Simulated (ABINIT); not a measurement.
# Beyond one shot: WS2 (Tungstenite)

Wanted: G0W0 and self-consistent gaps of WS2 (Tungstenite), with the cost of the cycles.

Method: PBE and many-body steps on it, plane waves, in ABINIT 10.8.3.

## Step 1: The structure

It takes space group P6_3/mmc (No. 194, hexagonal). Conventional cell: a = 3.153 Å, b = 3.153 Å, c = 12.323 Å, α = 90.00°, β = 90.00°, γ = 120.00°. W has 6 S at 2.40 Å nearest. Nearest to S lie 3 W at 2.40 Å. Farther neighbours and most contacts between anions are not listed.

The cell and positions come from the Crystallography Open Database and are kept as given unless a step says otherwise. Spin-orbit coupling is left out unless a step names it.

## Step 2: Empty states on the mesh, 3×3×1 mesh, 157 bands

This step: ABINIT 10.8.3; DFT, PBE, plane waves, norm-conserving pseudopotentials.

The sums over transitions need many empty states on a uniform mesh; this step solves for them.

The input, run.abi:

```
acell 3*1.0 Angstrom
rprim 
  3.153199999992 0.000000000002 0.000000000000
  -1.576599999998 2.730751303206 0.000000000000
  0.000000000000 0.000000000000 12.323000000000
ntypat 2
znucl 74 16
natom 6
typat 1 1 2 2 2 2
xred 
  0.333333333333 0.666666666667 0.250000000000
  0.666666666667 0.333333333333 0.750000000000
  0.333333333333 0.666666666667 0.622500000000
  0.666666666667 0.333333333333 0.122500000000
  0.333333333333 0.666666666667 0.877500000000
  0.666666666667 0.333333333333 0.377500000000
pp_dirpath "pseudos"
pseudos "W.upf, S.upf"
ecut 31
ngkpt 3 3 1
nshiftk 1
shiftk 0 0 0
kptopt 1
chksymbreak 0
irdden 1
istwfk *1
nband 157
prtvol 0
optdriver 6
gwr_task "HDIAGO"
paral_kgb 0
occopt 1
indata_prefix "in"
outdata_prefix "out"
tmpdata_prefix "tmp"
```

On the command line:

```sh
$ OMP_NUM_THREADS=1 mpirun -n 8 abinit run.abi > log
```

The log of the run:

```text
.Version 10.8.3 of ABINIT. v10.8.2 released Aug 2026.

 Symmetries : space group P6_3/m m c (#194); Bravais hP (primitive hexag.)
[... echo of the input left out ...]
== DATASET  1 ==================================================================
-   mpi_nproc: 8, omp_nthreads: 1 (-1 if OMP is not activated)

--- !DatasetInfo
iteration_state: {dtset: 1, }
dimensions: {natom: 6, nkpt: 3, mband: 157, nsppol: 1, nspinor: 1, nspden: 1, mpw: 5917, }
cutoff_energies: {ecut:  31.0, pawecutdg:  -1.0, }
[...]
Indirect band gap semiconductor
 Fundamental gap:     1.305 (eV)
   VBM:     9.509 (eV) at k: [ 0.0000E+00,  0.0000E+00,  0.0000E+00]
   CBM:    10.814 (eV) at k: [ 3.3333E-01,  3.3333E-01,  0.0000E+00]
 Direct gap:         1.837 (eV) at k: [ 3.3333E-01,  3.3333E-01,  0.0000E+00]

== END DATASET(S) ==============================================================
================================================================================

 -outvars: echo values of variables after computation  --------
           etotal      0.0000000000E+00
            nband         157
             nkpt           3
          spgroup         194
 [... the other variables as echoed above ...]

 Calculation completed.
```

The job ended after 61 s (8 MPI ranks of Arm Neoverse V2, shared host; peak memory 11 GiB; 8.1 min of CPU time).

This step gave:

- gap: 1.305 eV
- k of the valence top: 0, 0, 0
- k of the conduction bottom: 0.3333, 0.3333, 0
- least direct gap: 1.837 eV
- k points computed: 3
- lowest point of the top converged band, above the valence top: 53.0906 eV

On this mesh the gap is 1.305 eV.

The density comes from a self-consistent run that is not shown.

## Step 3: Screening, 3×3×1 mesh, 149 bands, screening to 108.8 eV

The RPA dielectric matrix is built and inverted for each q.

This step: RPA screening on PBE, plane waves, norm-conserving pseudopotentials.

run.abi: that of step 2 with these lines changed.

```diff
@@ -24,10 +24,11 @@
 chksymbreak 0
-irdden 1
 istwfk *1
-nband 157
-prtvol 0
-optdriver 6
-gwr_task "HDIAGO"
-paral_kgb 0
 occopt 1
+irdwfk 1
+optdriver 3
+nband 149
+ecuteps 4
+inclvkb 2
+awtr 1
+symchi 1
 indata_prefix "in"
```

The log of the run:

```text
.Version 10.8.3 of ABINIT. v10.8.2 released Aug 2026.

 Symmetries : space group P6_3/m m c (#194); Bravais hP (primitive hexag.)
[... echo of the input left out ...]
== DATASET  1 ==================================================================
-   mpi_nproc: 8, omp_nthreads: 1 (-1 if OMP is not activated)

--- !DatasetInfo
iteration_state: {dtset: 1, }
dimensions: {natom: 6, nkpt: 3, mband: 149, nsppol: 1, nspinor: 1, nspden: 1, mpw: 5917, }
cutoff_energies: {ecut:  31.0, pawecutdg:  -1.0, }
electrons: {nelect:   5.20000000E+01, charge:   0.00000000E+00, occopt:   1.00000000E+00, tsmear:   1.00000000E-02, }

 SCREENING: Calculation of the susceptibility and dielectric matrices

 Based on a program developped by R.W. Godby, V. Olevano, G. Onida, and L. Reining.
 Incorporated in ABINIT by V. Olevano, G.-M. Rignanese, and M. Torrent.
.Using double precision arithmetic ; gwpc =  8

[... cell and pseudopotentials left out ...]
--------------------------------------------------------------------------------

 ==== K-mesh for the wavefunctions ====
 Number of points in the irreducible wedge :     3
[... list of points left out ...]
 Together with 24 symmetry operations and time-reversal symmetry
 yields     9 points in the full Brillouin Zone.

 ==== Q-mesh for the screening function ====
 Number of points in the irreducible wedge :     3
[... list of points left out ...]
 Together with 24 symmetry operations and time-reversal symmetry
 yields     9 points in the full Brillouin Zone.

 setmesh: FFT mesh size selected  =    18x   18x   80
          total number of points  =        25920

 vcoul_init : cutoff-mode = AUXILIARY_FUNCTION
 q-points for optical limit:   1
     1)      0.000010    0.000020    0.000030

- screening: taking advantage of time-reversal symmetry
- Maximum band index for partially occupied states nbvw = 26
- Remaining bands to be divided among processors   nbcw = 123
- Number of bands treated by each node ~15

 Number of electrons calculated from density =   52.0000; Expected =   52.0000
 average of density, n =  0.072620
 r_s =    1.4869
 omega_plasma =   25.9946 [eV]

 calculating chi0 at frequencies [eV] :
  1    0.000000E+00    0.000000E+00
  2    0.000000E+00    2.599465E+01

--------------------------------------------------------------------------------
  q-point number  1        q = ( 0.000000, 0.000000, 0.000000) [r.l.u.]
--------------------------------------------------------------------------------
[... chi0 elements left out ...]
 For q-point:  0.000010 0.000020 0.000030
  dielectric constant =  17.5552
  dielectric constant without local fields =  19.4840

  Average fulfillment of the sum rule on Im[epsilon] for q-point    1 :     80.83  [%]
[... wings left out ...]
  q-point number  2        q = ( 0.333333, 0.000000, 0.000000) [r.l.u.]
--------------------------------------------------------------------------------
[... chi0 elements left out ...]
  Average fulfillment of the sum rule on Im[epsilon] for q-point    2 :     77.10  [%]

 [... 1 further q-points ...]
```

It took 13 s on 8 MPI ranks; peak memory 1.6 GiB; 1.8 min of CPU time.

This step gave:

```yaml
eps_infinity_with_local_fields_on_this_mesh_along_the_program_s_q_direction: 17.56
the_same_without_local_fields: 19.48
plasma_frequency: 25.99 eV
plane_waves_in_the_screening_matrix: 279
```

Local fields lower ε∞ by 10 %. On a Γ-centred mesh this coarse the value itself is usually too large, while a short band sum pulls it down.

## Step 4: G0W0

The self-energy is evaluated for the states that the input lists, and the levels follow from it, in one-shot runs by the linearised quasiparticle equation.

This step: G0W0 on PBE, plane waves, norm-conserving pseudopotentials.

run.abi: that of step 3 with these lines changed.

```diff
@@ -27,8 +27,17 @@
 irdwfk 1
-optdriver 3
+optdriver 4
 nband 149
+gwcalctyp 0
+ecutsigx 31
+symsigma 1
+nkptgw 2
+kptgw 
+  0.0000000000 0.0000000000 0.0000000000
+  0.3333333333 0.3333333333 0.0000000000
+bdgw 
+  25 28
+  25 28
 ecuteps 4
-inclvkb 2
-awtr 1
-symchi 1
+irdscr 1
+ppmodel 1
 indata_prefix "in"
```

The log of the run:

```text
.Version 10.8.3 of ABINIT. v10.8.2 released Aug 2026.

 Symmetries : space group P6_3/m m c (#194); Bravais hP (primitive hexag.)
[... echo of the input left out ...]
== DATASET  1 ==================================================================
-   mpi_nproc: 8, omp_nthreads: 1 (-1 if OMP is not activated)

--- !DatasetInfo
iteration_state: {dtset: 1, }
dimensions: {natom: 6, nkpt: 3, mband: 149, nsppol: 1, nspinor: 1, nspden: 1, mpw: 5917, }
cutoff_energies: {ecut:  31.0, pawecutdg:  -1.0, }
electrons: {nelect:   5.20000000E+01, charge:   0.00000000E+00, occopt:   1.00000000E+00, tsmear:   1.00000000E-02, }

 SIGMA: Calculation of the GW corrections

 Based on a program developped by R.W. Godby, V. Olevano, G. Onida, and L. Reining.
 Incorporated in ABINIT by V. Olevano, G.-M. Rignanese, and M. Torrent.
.Using double precision arithmetic ; gwpc =  8

[... cell and pseudopotentials left out ...]
--------------------------------------------------------------------------------

 ==== K-mesh for the wavefunctions ====
 Number of points in the irreducible wedge :     3
[... list of points left out ...]
 Together with 24 symmetry operations and time-reversal symmetry
 yields     9 points in the full Brillouin Zone.

 ==== Q-mesh for screening function ====
 Number of points in the irreducible wedge :     3
[... list of points left out ...]
 Together with 24 symmetry operations and time-reversal symmetry
 yields     9 points in the full Brillouin Zone.

 vcoul_init : cutoff-mode = AUXILIARY_FUNCTION
 q-points for optical limit:   1
     1)      0.000010    0.000020    0.000030
 setmesh: FFT mesh size selected  =    25x   25x  120
          total number of points  =        75000

 Number of electrons calculated from density =   52.0000; Expected =   52.0000
 average of density, n =  0.072620
 r_s =    1.4869
 omega_plasma =   25.9946 [eV]

 === KS Band Gaps ===
  >>>> For spin  1
   Minimum direct gap =   1.8369 [eV], located at k-point      :   0.3333  0.3333  0.0000
   Fundamental gap    =   1.3050 [eV], Top of valence bands at :   0.0000  0.0000  0.0000
                                       Bottom of conduction at :   0.3333  0.3333  0.0000
 SIGMA fundamental parameters:
 PLASMON POLE MODEL  1
 number of plane-waves for SigmaX                 5885
 number of plane-waves for SigmaC and W            279
 number of plane-waves for wavefunctions          5885
 number of bands                                   149
 number of independent spin polarizations            1
 number of spinorial components                      1
 number of k-points in IBZ                           3
 number of q-points in IBZ                           3
 number of symmetry operations                      24
 number of k-points in BZ                            9
 number of q-points in BZ                            9
 number of frequencies for dSigma/dE                 9
 frequency step for dSigma/dE [eV]                0.25
 number of omega for Sigma on real axis              0
 max omega for Sigma on real axis  [eV]           0.00
 zcut for avoiding poles [eV]                     0.10

 EPSILON^-1 parameters (SCR file):
 dimension of the eps^-1 matrix on file            279
 dimension of the eps^-1 matrix used               279
 number of plane-waves for wavefunctions          5885
 number of bands                                   149
 number of q-points in IBZ                           3
 number of frequencies                               2
 number of real frequencies                          1
 number of imag frequencies                          1

 matrix elements of self-energy operator (all in [eV])

 Perturbative Calculation

--- !SelfEnergy_ee
iteration_state: {dtset: 1, }
kpoint     : [   0.000,    0.000,    0.000, ]
spin       : 1
KS_gap     :    2.311
QP_gap     :    2.828
Delta_QP_KS:    0.517
data: !SigmaeeData |
     Band     E0 <VxcDFT>   SigX SigC(E0)      Z dSigC/dE  Sig(E)    E-E0       E
       25   8.288 -14.437 -15.680   1.372   0.789  -0.268 -14.336   0.102   8.390
       26   9.509 -15.563 -16.434   1.153   0.785  -0.273 -15.342   0.221   9.730
       27  11.820 -15.231 -10.331  -3.963   0.788  -0.270 -14.494   0.738  12.557
       28  11.820 -15.231 -10.331  -3.963   0.788  -0.270 -14.494   0.738  12.557

--- !SelfEnergy_ee
iteration_state: {dtset: 1, }
kpoint     : [   0.333,    0.333,    0.000, ]
spin       : 1
KS_gap     :    1.837
QP_gap     :    2.548
Delta_QP_KS:    0.711
data: !SigmaeeData |
     Band     E0 <VxcDFT>   SigX SigC(E0)      Z dSigC/dE  Sig(E)    E-E0       E
       25   8.770 -15.016 -16.290   1.466   0.787  -0.270 -14.865   0.151   8.921
       26   8.977 -15.446 -16.647   1.450   0.786  -0.272 -15.250   0.196   9.173
       27  10.814 -16.352 -11.240  -3.959   0.787  -0.271 -15.445   0.907  11.721
       28  10.814 -16.352 -11.240  -3.959   0.787  -0.271 -15.445   0.907  11.721

== END DATASET(S) ==============================================================
================================================================================

 -outvars: echo values of variables after computation  --------
           etotal      0.0000000000E+00
            nband         149
             nkpt           3
          spgroup         194
 [... the other variables as echoed above ...]

 Calculation completed.
```

Wall time 5.1 s (8 MPI ranks); peak memory 0.84 GiB; 40 s of CPU time.

Numbers from this step:

* G0W0 gap on the points computed: 1.991 eV
* starting gap on the mesh: 1.305 eV
* k of the valence top: 0, 0, 0
* k of the conduction bottom: 0.3333, 0.3333, 0
* Z at the valence top: 0.785
* Z at the conduction bottom: 0.787
* least direct G0W0 gap on the computed points: 2.548 eV

The gap on the mesh goes from 1.31 eV to 1.99 eV, a correction of +0.69 eV.

## Step 5: QSGW, cycle 1

This step: QSGW on PBE, plane waves, norm-conserving pseudopotentials.

run.abi: that of step 4 with these lines changed.

```diff
@@ -29,12 +29,14 @@
 nband 149
-gwcalctyp 0
+gwcalctyp 28
 ecutsigx 31
-symsigma 1
-nkptgw 2
+symsigma 0
+nkptgw 3
 kptgw 
   0.0000000000 0.0000000000 0.0000000000
+  0.3333333333 0.0000000000 0.0000000000
   0.3333333333 0.3333333333 0.0000000000
 bdgw 
-  25 28
-  25 28
+  13 32
+  13 32
+  13 32
 ecuteps 4
@@ -42,2 +44,3 @@
 ppmodel 1
+rhoqpmix 0.3
 indata_prefix "in"
```

The log of the run:

```text
.Version 10.8.3 of ABINIT. v10.8.2 released Aug 2026.

 Symmetries : space group P6_3/m m c (#194); Bravais hP (primitive hexag.)
[... echo of the input left out ...]
== DATASET  1 ==================================================================
-   mpi_nproc: 8, omp_nthreads: 1 (-1 if OMP is not activated)

--- !DatasetInfo
iteration_state: {dtset: 1, }
dimensions: {natom: 6, nkpt: 3, mband: 149, nsppol: 1, nspinor: 1, nspden: 1, mpw: 5917, }
cutoff_energies: {ecut:  31.0, pawecutdg:  -1.0, }
electrons: {nelect:   5.20000000E+01, charge:   0.00000000E+00, occopt:   1.00000000E+00, tsmear:   1.00000000E-02, }

 SIGMA: Calculation of the GW corrections

 Based on a program developped by R.W. Godby, V. Olevano, G. Onida, and L. Reining.
 Incorporated in ABINIT by V. Olevano, G.-M. Rignanese, and M. Torrent.
.Using double precision arithmetic ; gwpc =  8

[... cell and pseudopotentials left out ...]
--------------------------------------------------------------------------------

 ==== K-mesh for the wavefunctions ====
 Number of points in the irreducible wedge :     3
[... list of points left out ...]
 Together with 24 symmetry operations and time-reversal symmetry
 yields     9 points in the full Brillouin Zone.

 ==== Q-mesh for screening function ====
 Number of points in the irreducible wedge :     3
[... list of points left out ...]
 Together with 24 symmetry operations and time-reversal symmetry
 yields     9 points in the full Brillouin Zone.

 vcoul_init : cutoff-mode = AUXILIARY_FUNCTION
 q-points for optical limit:   1
     1)      0.000010    0.000020    0.000030
 setmesh: FFT mesh size selected  =    25x   25x  120
          total number of points  =        75000

 Number of electrons calculated from density =   52.0000; Expected =   52.0000
[...]
--- !SelfEnergy_ee
iteration_state: {dtset: 1, }
kpoint     : [   0.333,    0.000,    0.000, ]
spin       : 1
KS_gap     :    3.414
QP_gap     :    4.197
Delta_QP_KS:    0.783
data: !SigmaeeData |
     Band     E_DFT   <VxcDFT>   E(N-1)  <Hhartree>   SigX  SigC[E(N-1)]    Z     dSigC/dE  Sig[E(N)]  DeltaE  E(N)_pert E(N)_diago
[...]
--- !SelfEnergy_ee
iteration_state: {dtset: 1, }
kpoint     : [   0.333,    0.333,    0.000, ]
spin       : 1
KS_gap     :    1.837
QP_gap     :    2.741
Delta_QP_KS:    0.904
data: !SigmaeeData |
     Band     E_DFT   <VxcDFT>   E(N-1)  <Hhartree>   SigX  SigC[E(N-1)]    Z     dSigC/dE  Sig[E(N)]  DeltaE  E(N)_pert E(N)_diago
[...]
31    12.854   -15.919    12.854    28.773   -10.521    -4.335     1.000     0.000   -14.856     1.063    13.916    13.939
       32    12.854   -15.919    12.854    28.773   -10.521    -4.335     1.000     0.000   -14.856     1.063    13.916    13.939

 New Fermi energy :        4.001237E-01 Ha ,    1.088792E+01 eV

 === QP Band Gaps ===
  >>>> For spin  1
   Minimum direct gap =   2.7383 [eV], located at k-point      :   0.3333  0.3333  0.0000
   Fundamental gap    =   2.1645 [eV], Top of valence bands at :   0.0000  0.0000  0.0000
                                       Bottom of conduction at :   0.3333  0.3333  0.0000

 writing QP data on file : out_QPS

 Convergence of QP corrections
 >>>>> For spin  1 <<<<<
.  kptgw no:  1; Maximum DeltaE = (   0.012  -0.000) for band index: 16
.  kptgw no:  2; Maximum DeltaE = (  -0.447  -0.002) for band index: 17
.  kptgw no:  3; Maximum DeltaE = (  -0.488  -0.000) for band index: 16

== END DATASET(S) ==============================================================
================================================================================

 -outvars: echo values of variables after computation  --------
           etotal      0.0000000000E+00
            nband         149
             nkpt           3
          spgroup         194
 [... the other variables as echoed above ...]

 Calculation completed.
```

Run time: 18 s. Hardware: 8 MPI ranks; peak memory 1.8 GiB; 2.4 min of CPU time.

Numbers from this step:

| Property | Result |
| --- | --- |
| quasiparticle gap on the points computed | 2.164 eV |
| gap of the density functional on the mesh | 1.305 eV |
| k of the valence top | 0, 0, 0 |
| k of the conduction bottom | 0.3333, 0.3333, 0 |
| Z at the valence top | 1 |
| Z at the conduction bottom | 1 |
| least direct quasiparticle gap on the computed points | 2.738 eV |

Against G0W0 in ABINIT (3×3×1 mesh, 149 bands, screening to 108.8 eV, Godby-Needs plasmon pole), the gap moves by +0.173 eV.

(Continued in part 2 of 3.)

[Paths, hosts, dates, memory and timing lines, banners, echoed tables and standing remarks are left out of the program output.]

[Logs are printed without paths, hosts, clocks, repeated set-up lines and the standing remarks that a program may print on its own settings, such as how far it seeks lower states.]

[Runs of the session that timed out or met a known fault of the program may be left out.]

[Hosts, paths, dates, database ids (printed as entryN), source tags and the programs' standing remarks are cut or masked in the printed files.]

[G0W0 gaps are taken among the corrected bands and points alone; a level outside them can change the order at an edge.]

[Where the unnamed code stands beside ABINIT at settings called matched, ABINIT's density can come from a denser mesh and the files from another edition; pairs whose starting gaps differed by over 0.03 eV were left out, so agreement reads better than it is.]
